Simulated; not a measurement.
# Band extrema and thermoelectric coefficients of SiO2, part 2 of 3

Wanted: the gap, valleys, effective masses and constant-relaxation-time transport of SiO2.

DFT PBEsol, scalar-relativistic, plane waves, PAW; PAW set soft_1.

So far, gap on the ground-state mesh (eV): step 2 (a first look on a coarse mesh) 5.70; step 3 (relaxing cell and atoms, k-mesh 6×6×6, smearing width 0.02 eV) 5.62. The relaxed cell has a, b, c = 4.732, 9.481, 14.782 Å (conventional setting).

**4. Tight relaxation**

The runs that follow take small differences, which need a base closer to rest than an ordinary relaxation gives.

The input, input.yaml:

```yaml
crystal:
  lattice:
    - [0.0, 4.7404924977, 7.3908320802]
    - [2.3659058026, 0.0, 7.3908320802]
    - [2.3659058026, 4.7404924977, 0.0]
  atoms:
    - { symbol: Si, position: [0.5631028723, 0.5631028723, 0.9368971277] }
    - { symbol: Si, position: [0.3131028723, 0.3131028723, 0.6868971277] }
    - { symbol: Si, position: [0.6868971277, 0.6868971277, 0.3131028723] }
    - { symbol: Si, position: [0.9368971277, 0.9368971277, 0.5631028723] }
    - { symbol: O, position: [0.625, 0.125, 0.625] }
    - { symbol: O, position: [0.625, 0.625, 0.125] }
    - { symbol: O, position: [0.625, 0.625, 0.625] }
    - { symbol: O, position: [0.125, 0.625, 0.625] }
    - { symbol: O, position: [0.1856751346, 0.8143248654, 0.1856751346] }
    - { symbol: O, position: [0.8143248654, 0.1856751346, 0.8143248654] }
    - { symbol: O, position: [0.4356751346, 0.0643248654, 0.4356751346] }
    - { symbol: O, position: [0.0643248654, 0.4356751346, 0.0643248654] }
kpoints:
  mp_grid: { grid: [6, 6, 6] }
hamiltonian:
  xc: pbesol
  pseudopotentials: { kind: paw, paw: { folder: soft_1 }, xc_functional: pbe }
scf:
  occupations: { method: fixed }
output:
  forces: true
  stress: true
  eigenvalues: true
basis:
  ecutwfc: 600.0
relax:
  adjacent_minimum: "off"
  f_tol: 0.001
  max_steps: 60
  cell: { stress_tol: 0.01 }
```

Command:

```
$ dft run input.yaml --threads 4 --pin off --max-ram 10240MiB --backend cpu --events-out ev --progress --plain --runs-dir out
```

Numbers of over 12 decimals in the logs are rounded to 6 here.

Log:

```text
[...]
Crystal: 12 atoms, lattice volume = 165.785 Å³
Basis set: ecut = 600 eV, 5543 PW (Γ), exchange–correlation on 144×128×90 points (8 copies of the dense FFT grid, shifted against one another)
Bands: 44, of which v1, the nominal top of the filled ones, is band 32 counted from 1 (31 counted from 0)
Symmetry: 8 space group operations
[...]
k-points: 46 of 216
[...]
- { symbol: O, position: [0.625, 0.125000, 0.625] }
    - { symbol: O, position: [0.625, 0.625, 0.125] }
    - { symbol: O, position: [0.625, 0.625, 0.625] }
    - { symbol: O, position: [0.125, 0.625, 0.625] }
    - { symbol: O, position: [0.185678, 0.814322, 0.185678] }
    - { symbol: O, position: [0.814322, 0.185678, 0.814322] }
    - { symbol: O, position: [0.435678, 0.064322, 0.435678] }
    - { symbol: O, position: [0.064322, 0.435678, 0.064322] }
[key lines of the parts left out:]
SCF converged after 6 iterations
Free energy (F): -6986.408055 eV
Fermi energy:    1.592914 eV
P = ⅓ Tr σ = 0.0000 GPa (0.000 kbar)
```

Elapsed: 30 s, on 4 threads of Arm Neoverse V2, shared host; peak memory 0.94 GiB.

Little changed from the start: no atom moved by 0.005 Å and no cell edge by 0.1 %.

Numbers from this step:

```yaml
pressure: 2.20e-5 GPa
gap_on_the_ground_state_mesh: 5.625 eV
direct_gap_on_the_ground_state_mesh: 5.625 eV
```

**5. Band mesh and path**

A mesh of 8×8×8 points at fixed density shows where the extrema lie and feeds the interpolation.

The input, input.yaml:

```yaml
crystal:
  lattice:
    - [0.0, 4.7405545703, 7.3906779622]
    - [2.3659209762, 0.0, 7.3906779622]
    - [2.3659209762, 4.7405545703, 0.0]
  atoms:
    - { symbol: Si, position: [0.5630972222, 0.5630972222, 0.9369027778] }
    - { symbol: Si, position: [0.3130972222, 0.3130972222, 0.6869027778] }
    - { symbol: Si, position: [0.6869027778, 0.6869027778, 0.3130972222] }
    - { symbol: Si, position: [0.9369027778, 0.9369027778, 0.5630972222] }
    - { symbol: O, position: [0.625, 0.125, 0.625] }
    - { symbol: O, position: [0.625, 0.625, 0.125] }
    - { symbol: O, position: [0.625, 0.625, 0.625] }
    - { symbol: O, position: [0.125, 0.625, 0.625] }
    - { symbol: O, position: [0.1856783001, 0.8143216999, 0.1856783001] }
    - { symbol: O, position: [0.8143216999, 0.1856783001, 0.8143216999] }
    - { symbol: O, position: [0.4356783001, 0.0643216999, 0.4356783001] }
    - { symbol: O, position: [0.0643216999, 0.4356783001, 0.0643216999] }
kpoints:
  mp_grid: { grid: [6, 6, 6] }
  band_path:
    path:
      - [[0.0, 0.0, 0.0], [0.5, 0.0, 0.5], [1.0, 0.5, 0.5], [0.5, 0.5, 0.0], [0.0, 0.0, 0.0], [0.0, 0.33789005, 0.33789005]]
      - [[1.0, 0.66210995, 0.66210995], [1.0, 0.5, 0.5]]
      - [[0.5, 0.0, 0.5], [0.5, 0.2133491, 0.7133491]]
      - [[0.5, 0.7866509, 0.2866509], [0.5, 0.5, 0.0]]
    npoints: 8
hamiltonian:
  xc: pbesol
  pseudopotentials: { kind: paw, paw: { folder: soft_1 }, xc_functional: pbe }
scf:
  occupations: { method: gaussian, width: 0.01 }
  n_extra_bands: 18
output:
  eigenvalues: true
  boltztrap: { nscf_kmesh: [8, 8, 8] }
basis:
  ecutwfc: 600.0
checkpoint:
  read: start.run
  write: ck
  compress: false
  write_wavefunctions: false
  write_every: 100000
```

Log:

```text
Warning: checkpoint.read: basis.xc_grid differs: saved 2, current 1 (points along each axis for each point of the dense box; where the key is left out runs that use forces, runs that use the stress, dielectric runs by a finite field, finite-displacement phonons, runs of phonons.displacement_patterns under a GGA or a meta-GGA, phonons by method: dfpt, dielectric runs by the response, runs on support functions, runs on [...]
[...]
Crystal: 12 atoms, lattice volume = 165.784 Å³
Basis set: ecut = 600 eV, 5543 PW (Γ)
Bands: 50, of which v1, the nominal top of the filled ones, is band 32 counted from 1 (31 counted from 0)
Symmetry: 8 space group operations
[...]
k-points: 46 of 216
[...]
SCF iter   3: F=-6986.408291 eV  HF=-6986.408291 eV  |F-HF|=1.14e-10  |Δ(HF+E_count)|=  8.86e-10  Δρ=9.66e-7  dr2=8.60e-10  ethr=6.89e-12  ⟨swp⟩=1.0  Hψ=6015  notcnv=0
SCF 1 converged in 3 iterations: F = -6986.408291 eV  dr2 = 8.60e-10
[...]
NSCF: frozen V_eff on 68 k-points
[...]
SCF converged after 3 iterations
Free energy (F): -6986.408291 eV
[...]
Internal energy: -6986.408291 eV  (E = F + TS)
E sigma→0 (E₀):  -6986.408291 eV
Fermi energy:    4.405233 eV
[...]
--- Band table (eV; the first three rows and the last of 46) ---
  k-point 0: bands = [... 28 lower, 0.9927, 1.1616, 1.5616, 1.5929, 7.2175, 9.7529, 9.7998, 10.1535, ... 14 higher]
  k-point 1: bands = [... 28 lower, 0.9167, 1.1751, 1.4449, 1.5141, 7.6715, 9.9926, 10.0990, 10.2105, ... 14 higher]
  k-point 2: bands = [... 28 lower, 0.8865, 1.1979, 1.3123, 1.3435, 8.7285, 10.2808, 10.5355, 10.7377, ... 14 higher]
  k-point 45: bands = [... 28 lower, 0.9775, 0.9775, 1.4404, 1.4404, 8.3698, 8.3698, 10.2344, 10.2344, ... 14 higher]
```

Run time: 24 s. Hardware: 4 threads; peak memory 0.94 GiB; 96 s of CPU time.

Numbers from this step:

| Quantity | Value |
| --- | --- |
| free energy | -6986.4083 eV |

Electronic bands along the path, in eV, zero at the Fermi level of the run; v1 is the highest filled band, c1 the lowest empty one:

```csv
point,v4,v3,v2,v1,c1,c2,c3,c4
Γ,-3.41,-3.24,-2.84,-2.81,2.81,5.35,5.39,5.75
halfway,-3.41,-3.34,-3.19,-2.91,3.51,5.64,5.91,6.07
Y,-3.67,-3.67,-3.07,-3.07,4.93,4.93,6.58,6.58
halfway,-3.69,-3.69,-3.00,-3.00,5.04,5.04,6.53,6.53
T,-3.69,-3.69,-2.93,-2.93,5.20,5.20,6.16,6.16
halfway,-3.45,-3.45,-3.01,-3.01,4.45,4.45,6.28,6.28
Z,-3.43,-3.43,-2.96,-2.96,3.96,3.96,5.83,5.83
halfway,-3.40,-3.34,-2.89,-2.89,3.14,4.99,5.53,5.62
Γ,-3.41,-3.24,-2.84,-2.81,2.81,5.35,5.39,5.75
halfway,-3.48,-3.24,-3.13,-3.08,4.04,6.01,6.23,6.34
Σ0,-3.71,-3.54,-3.20,-2.95,5.61,5.90,6.14,6.23
jump to U0,-3.71,-3.54,-3.20,-2.95,5.61,5.90,6.14,6.23
halfway,-3.78,-3.61,-3.02,-2.89,5.22,5.55,6.15,6.20
T,-3.69,-3.69,-2.93,-2.93,5.20,5.20,6.16,6.16
jump to Y,-3.67,-3.67,-3.07,-3.07,4.93,4.93,6.58,6.58
halfway,-3.56,-3.56,-3.07,-3.07,5.25,5.25,6.74,6.74
C0,-3.50,-3.50,-3.09,-3.09,5.70,5.70,6.30,6.30
jump to A0,-3.50,-3.50,-3.09,-3.09,5.70,5.70,6.30,6.30
halfway,-3.28,-3.28,-3.13,-3.13,4.59,4.59,6.16,6.16
Z,-3.43,-3.43,-2.96,-2.96,3.96,3.96,5.83,5.83
```

On this path the gap is direct, 5.62 eV, with the valence top at Γ and the conduction bottom at Γ.

**6. Search between mesh points**

An extremum need not lie on a mesh point. Small steps around each candidate give slope and curvature, and a Newton step moves towards the true extremum.

input.yaml, the sections that differ from step 5:

```yaml
kpoints:
  mp_grid: { grid: [6, 6, 6] }
output:
  eigenvalues: true
  eigenstates:
    kpoints:
      - [0.0, 0.375, -0.5]
      - [0.0, 0.411330194, -0.463669806]
      - [0.072794176, 0.375, -0.427205824]
      - [0.113488476, 0.488488476, -0.5]
      - [0.051473255, 0.400689327, -0.422837418]
      - [-0.051473255, 0.400689327, -0.525783929]
      - [0.080248471, 0.480937797, -0.474310673]
      - [-0.080248471, 0.320440856, -0.474310673]
      - [0.131721726, 0.455248471, -0.448526745]
      - [-0.028775215, 0.294751529, -0.448526745]
      - [0.0, 0.338669806, -0.536330194]
      - [-0.072794176, 0.375, -0.572794176]
      - [-0.113488476, 0.261511524, -0.5]
      - [-0.051473255, 0.349310673, -0.577162582]
      - [0.051473255, 0.349310673, -0.474216071]
      - [-0.080248471, 0.269062203, -0.525689327]
      - [0.080248471, 0.429559144, -0.525689327]
      - [-0.131721726, 0.294751529, -0.551473255]
      - [0.028775215, 0.455248471, -0.551473255]
# crystal, hamiltonian, scf, basis, checkpoint: as in step 5
```

Log:

```text
[...]
Crystal: 12 atoms, lattice volume = 165.784 Å³
Basis set: ecut = 600 eV, 5543 PW (Γ)
Bands: 50, of which v1, the nominal top of the filled ones, is band 32 counted from 1 (31 counted from 0)
Symmetry: 8 space group operations
[...]
k-points: 46 of 216
[...]
SCF iter   3: F=-6986.408291 eV  HF=-6986.408291 eV  |F-HF|=1.14e-10  |Δ(HF+E_count)|=  8.86e-10  Δρ=9.66e-7  dr2=8.60e-10  ethr=6.89e-12  ⟨swp⟩=1.0  Hψ=6015  notcnv=0
SCF 1 converged in 3 iterations: F = -6986.408291 eV  dr2 = 8.60e-10
[...]
SCF converged after 3 iterations
Free energy (F): -6986.408291 eV
[...]
Internal energy: -6986.408291 eV  (E = F + TS)
E sigma→0 (E₀):  -6986.408291 eV
Fermi energy:    4.405233 eV
[...]
--- Band table (eV; the first three rows and the last of 46) ---
  k-point 0: bands = [... 28 lower, 0.9927, 1.1616, 1.5616, 1.5929, 7.2175, 9.7529, 9.7998, 10.1535, ... 14 higher]
  k-point 1: bands = [... 28 lower, 0.9167, 1.1751, 1.4449, 1.5141, 7.6715, 9.9926, 10.0990, 10.2105, ... 14 higher]
  k-point 2: bands = [... 28 lower, 0.8865, 1.1979, 1.3123, 1.3435, 8.7285, 10.2808, 10.5355, 10.7377, ... 14 higher]
  k-point 45: bands = [... 28 lower, 0.9775, 0.9775, 1.4404, 1.4404, 8.3698, 8.3698, 10.2344, 10.2344, ... 14 higher]
```

Wall time 9.8 s (4 threads); peak memory 0.92 GiB.

**7. Locating the extrema**

input.yaml, the sections that differ from step 6:

```yaml
output:
  eigenvalues: true
  eigenstates:
    kpoints:
      - [0.016244799, 0.444305844, -0.601484746]
      - [0.016244799, 0.456415909, -0.589374681]
      - [0.040509524, 0.444305844, -0.577220021]
      - [0.054074291, 0.482135336, -0.601484746]
      - [0.033402551, 0.452868953, -0.575763885]
      - [-0.000912953, 0.452868953, -0.610079389]
      - [0.042994289, 0.479618443, -0.592921637]
      - [-0.010504691, 0.426119463, -0.592921637]
      - [0.060152041, 0.471055335, -0.584326994]
      - [0.006653061, 0.417556354, -0.584326994]
      - [0.016244799, 0.43219578, -0.613594811]
      - [-0.008019926, 0.444305844, -0.625749471]
      - [-0.021584693, 0.406476352, -0.601484746]
      - [-0.000912953, 0.435742735, -0.627205607]
      - [0.033402551, 0.435742735, -0.592890103]
      - [-0.010504691, 0.408993245, -0.610047855]
      - [0.042994289, 0.462492226, -0.610047855]
      - [-0.027662443, 0.417556354, -0.618642498]
      - [0.025836538, 0.471055335, -0.618642498]
# crystal, kpoints, hamiltonian, scf, basis, checkpoint: as in step 6
```

Log:

```text
[...]
Crystal: 12 atoms, lattice volume = 165.784 Å³
Basis set: ecut = 600 eV, 5543 PW (Γ)
Bands: 50, of which v1, the nominal top of the filled ones, is band 32 counted from 1 (31 counted from 0)
Symmetry: 8 space group operations
[...]
k-points: 46 of 216
[...]
--- Band table (eV; the first three rows and the last of 46) ---
  k-point 0: bands = [... 28 lower, 0.9927, 1.1616, 1.5616, 1.5929, 7.2175, 9.7529, 9.7998, 10.1535, ... 14 higher]
  k-point 1: bands = [... 28 lower, 0.9167, 1.1751, 1.4449, 1.5141, 7.6715, 9.9926, 10.0990, 10.2105, ... 14 higher]
  k-point 2: bands = [... 28 lower, 0.8865, 1.1979, 1.3123, 1.3435, 8.7285, 10.2808, 10.5355, 10.7377, ... 14 higher]
  k-point 45: bands = [... 28 lower, 0.9775, 0.9775, 1.4404, 1.4404, 8.3698, 8.3698, 10.2344, 10.2344, ... 14 higher]
[key lines of the parts left out:]
SCF converged after 3 iterations
Free energy (F): -6986.408291 eV
Fermi energy:    4.405233 eV
```

Wall time 9.7 s (4 threads); peak memory 0.92 GiB; 38 s of CPU time.

**8. Effective masses**

The curvature is taken from levels at small steps around each extremum, in 13 directions and at two step lengths.

input.yaml, the sections that differ from step 7:

```yaml
output:
  eigenvalues: true
  eigenstates:
    kpoints:
      - [0.0, 0.0, 0.0]
      - [0.0, 0.003012384, 0.003012384]
      - [0.006035862, 0.0, 0.006035862]
      - [0.009410103, 0.009410103, 0.0]
      - [0.004267999, 0.002130077, 0.006398076]
      - [-0.004267999, 0.002130077, -0.002137921]
      - [0.006653948, 0.008784025, 0.002130077]
      - [-0.006653948, -0.004523871, 0.002130077]
      [... 151 more points cut here ...]
# crystal, kpoints, hamiltonian, scf, basis, checkpoint: as in step 7
```

Log:

```text
[...]
Crystal: 12 atoms, lattice volume = 165.784 Å³
Basis set: ecut = 600 eV, 5543 PW (Γ)
Bands: 50, of which v1, the nominal top of the filled ones, is band 32 counted from 1 (31 counted from 0)
Symmetry: 8 space group operations
[...]
k-points: 46 of 216
[...]
SCF iter   3: F=-6986.408291 eV  HF=-6986.408291 eV  |F-HF|=1.14e-10  |Δ(HF+E_count)|=  8.86e-10  Δρ=9.66e-7  dr2=8.60e-10  ethr=6.89e-12  ⟨swp⟩=1.0  Hψ=6015  notcnv=0
SCF 1 converged in 3 iterations: F = -6986.408291 eV  dr2 = 8.60e-10
[...]
SCF converged after 3 iterations
Free energy (F): -6986.408291 eV
[...]
Internal energy: -6986.408291 eV  (E = F + TS)
E sigma→0 (E₀):  -6986.408291 eV
Fermi energy:    4.405233 eV
[...]
--- Band table (eV; the first three rows and the last of 46) ---
  k-point 0: bands = [... 28 lower, 0.9927, 1.1616, 1.5616, 1.5929, 7.2175, 9.7529, 9.7998, 10.1535, ... 14 higher]
  k-point 1: bands = [... 28 lower, 0.9167, 1.1751, 1.4449, 1.5141, 7.6715, 9.9926, 10.0990, 10.2105, ... 14 higher]
  k-point 2: bands = [... 28 lower, 0.8865, 1.1979, 1.3123, 1.3435, 8.7285, 10.2808, 10.5355, 10.7377, ... 14 higher]
  k-point 45: bands = [... 28 lower, 0.9775, 0.9775, 1.4404, 1.4404, 8.3698, 8.3698, 10.2344, 10.2344, ... 14 higher]
```

It took 32 s on 4 threads; peak memory 1.3 GiB; 2.1 min of CPU time.

Numbers from this step:

```yaml
gap: 5.625 eV
least_direct_gap_at_the_extrema: 5.625 eV
```

Principal masses from central differences at 0.008 and 0.03 1/Å; none where several bands meet, where no mass tensor could be fitted or where the gap at the point is too small for a parabola; none for the valence maximum, since another band lies close below it and the curvature changes within a few kT or between the two step lengths. Band extrema:

```csv
band,point,k1,k2,k3,valleys in the zone,degeneracy,E - E_VBM (eV),direct gap there (eV),m1 (m_e),m2 (m_e),m3 (m_e),DOS mass of one valley (m_e),conductivity mass (m_e),non-parabolicity (1/eV)
conduction,Γ,0,0,0,1,1,5.625,5.625,0.51,0.514,0.535,0.52,0.519,-
valence,Γ,0,0,0,1,1,0,5.625,-,-,-,-,-,-
valence,"(0,0.42,-0.58)",-5.00e-4,0.4162,0.4179,2,1,-0.0794,8.116,2.82,3.54,3.68,3.32,3.3,-
```

Cartesian directions of the cell. Directional masses, by row:

```csv
band,point,branch from the edge,offset from the edge (eV),m along 100 (m_e),m along 010 (m_e),m along 001 (m_e),m along 110 (m_e),m along 101 (m_e),m along 011 (m_e),m along 111 (m_e)
conduction,Γ,1,0,0.514,0.536,0.511,0.524,0.512,0.522,0.519
valence,Γ,1,0,2.5,3.02,1.81,2.77,2.1,2.27,2.35
valence,Γ,2,0.0313,2.36,1.02,3.02,1.42,2.65,1.52,1.72
valence,"(0,0.42,-0.58)",1,0,3.68,3.52,2.81,3.6,3.2,3.14,3.31
```

The refined gap is 5.625 eV, within a few meV of the value on the ground-state mesh.

(Part 2 of 3 ends here.)

[Launcher and loader lines and one remark on files are left out of these logs.]

[Logs are printed without paths, hosts, clocks, repeated set-up lines and the standing remarks that a program may print on its own settings, such as how far it seeks lower states.]

[Hosts, paths, dates, database ids (printed as entryN), source tags and the programs' standing remarks are cut or masked in the printed files.]
